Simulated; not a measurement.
**How many bands does the GW gap of Selenium (P3_121, 3 atoms a cell) need?**

Wanted: a G0W0 gap for Selenium (P3_121, 3 atoms a cell) that is converged in bands and cutoff, or an estimate of the limit.

Program: an electronic-structure code. Level of theory: G0W0 on PBE, plane waves, PAW; PAW set soft_1. Results are calculated unless marked as measured.

Most raw output is cut from this account.

### Step 1. Starting point

Symmetry: P3_121, No. 152, trigonal system. Conventional cell: a = 4.366 Å, b = 4.366 Å, c = 4.954 Å, α = 90.00°, β = 90.00°, γ = 120.00°. Nearest to Se lie 2 Se at 2.37 Å.

Coordinates:

```cif
data_structure
_symmetry_space_group_name_H-M 'P 1'
_symmetry_Int_Tables_number 1
_cell_length_a 4.3662
_cell_length_b 4.3662
_cell_length_c 4.9536
_cell_angle_alpha 90.000
_cell_angle_beta 90.000
_cell_angle_gamma 120.000
_cell_volume 81.78
loop_
_atom_site_label
_atom_site_type_symbol
_atom_site_fract_x
_atom_site_fract_y
_atom_site_fract_z
_atom_site_occupancy
Se1 Se 0.22540 0.00000 0.33333 1
Se2 Se 0.00000 0.22540 0.66667 1
Se3 Se 0.77460 0.77460 0.00000 1
```

The cell and positions come from the Crystallography Open Database and are kept as given unless a step says otherwise.

### Step 2. 86 empty bands, screening to 60 eV

Now the one-shot GW correction: screening in the RPA, then the self-energy of the levels asked for. This step takes PAW set soft_1 files.

input.yaml

```yaml
crystal:
  lattice:
    - [4.3662, 0.0, 0.0]
    - [-2.1831, 3.781240118, 0.0]
    - [0.0, 0.0, 4.9536]
  atoms:
    - { symbol: Se, position: [0.2254, 0.0, 0.3333333333] }
    - { symbol: Se, position: [0.0, 0.2254, 0.6666666667] }
    - { symbol: Se, position: [0.7746, 0.7746, 0.0] }
kpoints:
  mp_grid: { grid: [6, 6, 4] }
hamiltonian:
  xc: pbe
  pseudopotentials: { kind: paw, paw: { folder: soft_1 } }
scf:
  occupations: { method: fixed }
gw:
  n_empty_bands: 86
  ecut_chi: 60
  qp_bands: [v2, c2]
  qp_kpoints: band_edges
  screening: { model: contour_deformation }
```

Started as:

```bash
dft run input.yaml --threads 3 --pin off --max-ram 92160MiB --backend cuda --events-out ev --progress --plain --runs-dir out --devices 1 --max-vram 13GiB
```

Elapsed: 22 s, on 1 × NVIDIA H100 80GB HBM3 (shared by 6 runs) with 3 threads of AMD EPYC 7R13 (Zen 3), shared host; peak memory 1.1 GiB.

This step gave:

- bands summed: 110
- RPA ε∞ on this mesh (eigenvalues): 9.182, 9.182, 14.04
- plane waves in the screening matrix: 85
- q-points in the mesh: 144
- G0W0 gap on the mesh: 1.644 eV
- k of the valence top: 0, -0.5, -0.5
- k of the conduction bottom: 0.3333, 0.3333, -0.5
- starting gap on the mesh: 1.022 eV
- Z at the valence top: 0.7426
- Z at the conduction bottom: 0.7472
- least direct G0W0 gap on the computed points: 1.912 eV

The gap on the mesh goes from 1.02 eV to 1.64 eV, a correction of +0.62 eV. Between the two edge states, bare exchange in place of the xc potential would open the gap by 5.37 eV, and correlation takes back 4.75 eV.

### Step 3. 244 empty bands, screening to 120 eV

Bands and screening cutoff are moved together, since each hides the error of the other.

Edit input.yaml of step 2 so:

```diff
@@ -17,4 +17,4 @@
 gw:
-  n_empty_bands: 86
-  ecut_chi: 60
+  n_empty_bands: 244
+  ecut_chi: 120
   qp_bands: [v2, c2]
```

The job ended after 19 s (1 × NVIDIA H100 80GB HBM3 (shared by 6 runs) with 3 threads; peak memory 1.5 GiB).

Numbers from this step:

```yaml
bands_summed: 268
rpa_eps_infinity_on_this_mesh_eigenvalues: 9.138, 9.138, 13.71
plane_waves_in_the_screening_matrix: 237
q_points_in_the_mesh: 144
g0w0_gap_on_the_mesh: 1.711 eV
k_of_the_valence_top: 0, -0.5, -0.5
k_of_the_conduction_bottom: 0.3333, 0.3333, -0.5
starting_gap_on_the_mesh: 1.022 eV
z_at_the_valence_top: 0.7382
z_at_the_conduction_bottom: 0.7431
least_direct_g0w0_gap_on_the_computed_points: 1.970 eV
```

Against the run with 6×6×4 mesh, 86 empty bands, screening to 60 eV, PAW set soft_1 files, the gap moves by +0.07 eV.

### Step 4. 525 empty bands, screening to 200 eV

Edit input.yaml of step 3 so:

```diff
@@ -17,4 +17,4 @@
 gw:
-  n_empty_bands: 244
-  ecut_chi: 120
+  n_empty_bands: 525
+  ecut_chi: 200.0
   qp_bands: [v2, c2]
```

It took 64 s on 1 × NVIDIA H100 80GB HBM3 (shared by 6 runs) with 3 threads; peak memory 2.5 GiB; 1.8 min of CPU time.

This step gave:

- bands summed: 549
- RPA ε∞ on this mesh (eigenvalues): 9.138, 9.138, 13.71
- plane waves in the screening matrix: 539
- G0W0 gap on the mesh: 1.717 eV
- k of the valence top: 0, -0.5, -0.5
- k of the conduction bottom: 0.3333, 0.3333, -0.5
- starting gap on the mesh: 1.022 eV
- least direct G0W0 gap on the computed points: 1.971 eV

Against the run with 6×6×4 mesh, 244 empty bands, screening to 120 eV, PAW set soft_1 files, the gap moves by +0.006 eV.

### Step 5. Changing the k mesh: 6×6×2 mesh, 244 empty bands, screening to 120 eV, PAW set soft_1 files

Only the mesh changes. It samples the long-range screening, which converges on its own terms. Bands and cutoff differ from the step before, so it is read against an earlier run that matches them.

Edit input.yaml of step 4 so:

```diff
@@ -10,3 +10,3 @@
 kpoints:
-  mp_grid: { grid: [6, 6, 4] }
+  mp_grid: { grid: [6, 6, 2] }
 hamiltonian:
@@ -17,4 +17,4 @@
 gw:
-  n_empty_bands: 525
-  ecut_chi: 200.0
+  n_empty_bands: 244
+  ecut_chi: 120
   qp_bands: [v2, c2]
```

It took 12 s on 1 × NVIDIA H100 80GB HBM3 (shared by 6 runs) with 3 threads; peak memory 1.3 GiB; 15 s of CPU time.

Numbers from this step:

```yaml
bands_summed: 268
rpa_eps_infinity_on_this_mesh_eigenvalues: 10.35, 10.35, 16.33
plane_waves_in_the_screening_matrix: 237
g0w0_gap_on_the_mesh: 1.667 eV
k_of_the_valence_top: 0, -0.5, -0.5
k_of_the_conduction_bottom: 0.3333, 0.3333, -0.5
starting_gap_on_the_mesh: 1.008 eV
least_direct_g0w0_gap_on_the_computed_points: 1.923 eV
```

Against the run with 6×6×4 mesh, 244 empty bands, screening to 120 eV, PAW set soft_1 files, the gap moves by −0.04 eV.

### Step 6. Changing the frequency model: 6×6×4 mesh, 244 empty bands, screening to 120 eV, plasmon pole, PAW set soft_1 files

A plasmon pole stands in for the full frequency dependence of the screening; this run shows what that costs in accuracy.

Edit input.yaml of step 5 so:

```diff
@@ -10,3 +10,3 @@
 kpoints:
-  mp_grid: { grid: [6, 6, 2] }
+  mp_grid: { grid: [6, 6, 4] }
 hamiltonian:
@@ -21,2 +21,2 @@
   qp_kpoints: band_edges
-  screening: { model: contour_deformation }
+  screening: { model: godby_needs }
```

Wall time 44 s (1 × NVIDIA H100 80GB HBM3 (shared by 6 runs) with 3 threads); peak memory 2.1 GiB.

Numbers from this step:

| Quantity | Value |
| --- | --- |
| bands summed | 268 |
| plasmon-pole fit frequency | 28.45 eV |
| RPA ε∞ on this mesh (eigenvalues) | 9.138, 9.138, 13.71 |
| plane waves in the screening matrix | 237 |
| G0W0 gap on the mesh | 1.717 eV |
| k of the valence top | 0, -0.5, -0.5 |
| k of the conduction bottom | 0.3333, 0.3333, -0.5 |
| starting gap on the mesh | 1.022 eV |
| least direct G0W0 gap on the computed points | 1.984 eV |

Against the run with 6×6×4 mesh, 244 empty bands, screening to 120 eV, PAW set soft_1 files, the gap moves by +0.006 eV.

### Step 7. Changing the files: 6×6×4 mesh, 244 empty bands, screening to 120 eV, hard PAW files

Other atomic data (hard PAW) test the pseudisation: the cutoff goes from 420 to 580 eV, with the same valence electrons.

This step: G0W0 on PBE, plane waves, PAW.

Edit input.yaml of step 6 so:

```diff
@@ -13,3 +13,3 @@
   xc: pbe
-  pseudopotentials: { kind: paw, paw: { folder: soft_1 } }
+  pseudopotentials: { kind: paw, source: dft }
 scf:
@@ -21,2 +21,2 @@
   qp_kpoints: band_edges
-  screening: { model: godby_needs }
+  screening: { model: contour_deformation }
```

Wall time 37 s (1 × NVIDIA H100 80GB HBM3 (shared by 6 runs) with 3 threads); peak memory 1.6 GiB.

This step gave:

* bands summed: 268
* RPA ε∞ on this mesh (eigenvalues): 9.111, 9.111, 13.68
* plane waves in the screening matrix: 237
* G0W0 gap on the mesh: 1.718 eV
* k of the valence top: 0, -0.5, -0.5
* k of the conduction bottom: 0.3333, 0.3333, -0.5
* starting gap on the mesh: 1.029 eV
* least direct G0W0 gap on the computed points: 1.977 eV

Against the run with 6×6×4 mesh, 244 empty bands, screening to 120 eV, PAW set soft_1 files, the gap moves by +0.007 eV.

### Step 8. Convergence and cost

Times are wall times on 1 × NVIDIA H100 80GB HBM3 (shared by 6 runs) with 3 threads of AMD EPYC 7R13 (Zen 3), shared host, good to a factor of about two.

```csv
mesh,files,frequency,bands summed,cutoff (eV),start (eV),G0W0 (eV),time,host memory (GiB)
6×6×4,PAW set soft_1,contour deformation,110,60,1.022,1.644,22 s,1.1
6×6×4,PAW set soft_1,contour deformation,268,120,1.022,1.711,19 s,1.5
6×6×4,PAW set soft_1,contour deformation,549,200,1.022,1.717,64 s,2.5
6×6×2,PAW set soft_1,contour deformation,268,120,1.008,1.667,12 s,1.3
6×6×4,PAW set soft_1,plasmon pole,268,120,1.022,1.717,44 s,2.1
6×6×4,hard PAW,contour deformation,268,120,1.029,1.718,37 s,1.6
```

The parts of the quasiparticle energy at the two band edges (eV; QP = start + Σx + Σc − Vxc):

| run | edge | start | Σx | Σc | Vxc | Z | QP |
| --- | --- | --- | --- | --- | --- | --- | --- |
| 110 bands | valence top | 6.53 | -17.31 | 1.57 | -15.67 | 0.74 | 6.45 |
| 110 bands | conduction bottom | 7.55 | -11.33 | -3.19 | -15.06 | 0.75 | 8.10 |
| 268 bands | valence top | 6.53 | -17.31 | 1.17 | -15.67 | 0.74 | 6.06 |
| 268 bands | conduction bottom | 7.55 | -11.33 | -3.51 | -15.06 | 0.74 | 7.77 |
| 549 bands | valence top | 6.53 | -17.31 | 1.00 | -15.67 | 0.74 | 5.89 |
| 549 bands | conduction bottom | 7.55 | -11.33 | -3.68 | -15.06 | 0.74 | 7.61 |

### Step 9. What came out

- 110 bands, 60 eV: 1.644 eV
- 268 bands, 120 eV: 1.711 eV
- 549 bands, 200 eV: 1.717 eV
- estimated limit in bands and cutoff: 1.72 eV
- mesh and start: 6×6×4, PBE

In words: A line in one over the bands through the two highest rungs gives 1.72 eV, +0.01 eV from the top rung; the pair below gives 1.76 eV, so the series converges faster than that law. The rungs stand 0.08 eV (110 bands), 0.01 eV (268 bands) and 0.01 eV (549 bands) from it. From 110 to 549 bands the gap moves by +0.07 eV while the time grows 3.0-fold. Σc changes by −0.56 eV at the valence top and −0.49 eV at the conduction bottom, so the levels themselves move more than the gap between them. On the 6×6×2 mesh in place of 6×6×4 the gap differs by −0.04 eV, of which −0.01 eV is already in the start. The plasmon-pole model gives +0.01 eV against contour deformation, 1 % of the correction, and saved no time in this program. Hard PAW files move the gap by +0.01 eV at equal bands and cutoff, +0.01 eV of it in the start. The cheapest rung within 0.1 eV of this estimate is that with 268 bands (19 s). The many-body steps are scalar-relativistic: spin-orbit coupling is not in them.

[Paths, hosts, dates, memory and timing lines, banners, echoed tables and standing remarks are left out of the program output.]

[Logs are printed without paths, hosts, clocks, repeated set-up lines and the standing remarks that a program may print on its own settings, such as how far it seeks lower states.]

[Runs of the session that timed out or met a known fault of the program may be left out.]

[Cells called generated may have been cut or substituted from an entry of the Crystallography Open Database or the Materials Project.]

[Hosts, paths, dates, database ids (printed as entryN), source tags and the programs' standing remarks are cut or masked in the printed files.]
